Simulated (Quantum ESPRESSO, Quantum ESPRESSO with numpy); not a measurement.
Records of electronic-structure calculations.

```cif
data_bn
_symmetry_space_group_name_H-M 'Fmm2'
_symmetry_Int_Tables_number 42
_cell_length_a 2.4933
_cell_length_b 6.5159
_cell_length_c 4.3113
_cell_angle_alpha 90.000
_cell_angle_beta 90.000
_cell_angle_gamma 90.000
_cell_volume 70.04
loop_
_atom_site_label
_atom_site_type_symbol
_atom_site_symmetry_multiplicity
_atom_site_Wyckoff_symbol
_atom_site_fract_x
_atom_site_fract_y
_atom_site_fract_z
_atom_site_occupancy
B1 B 4 a 0.50000 0.00000 0.50013 1
N1 N 4 a 0.50000 0.00000 0.16657 1
_calc_subject 'BN: band edges, effective masses and transport'
_calc_method 'DFT LDA, scalar-relativistic, plane waves, GBRV ultrasoft pseudopotentials'
_calc_program 'Quantum ESPRESSO 7.5 and Quantum ESPRESSO with numpy post-processing'
_calc_settings_of_one_run 'cutoff 45 Ry, 10×10×10 k-mesh, fixed occupations, SCF threshold 1.00e-11 Ry'
_calc_cost '8 runs, 78 s in all on 4 MPI ranks of AMD EPYC 7R13 (Zen 3), shared host (the runs of this entry)'
_calc_notes 'Semilocal functionals usually give gaps that are too small, and light masses that are too light along with them.'
_calc_gap '3.221 eV, indirect'
_calc_valence_band_maximum 'k = (-0.5, -0.63, -0.13)'
_calc_conduction_band_minimum 'T'
_calc_electron_masses_m '0.21, 0.739, 2.28'
_calc_hole_masses_m '0.649, 0.786, 1.83'
_calc_hole_valleys '2'
_calc_seebeck_coefficient_at_300_k_p_type_1e19_cm_minus3_x_y_z '366, 364, 368 µV/K'
```

[Launcher and loader lines and one remark on files are left out of these logs.]

[Logs are printed without paths, hosts, clocks, repeated set-up lines and the standing remarks that a program may print on its own settings, such as how far it seeks lower states.]

[Hosts, paths, dates, database ids (printed as entryN), source tags and the programs' standing remarks are cut or masked in the printed files.]
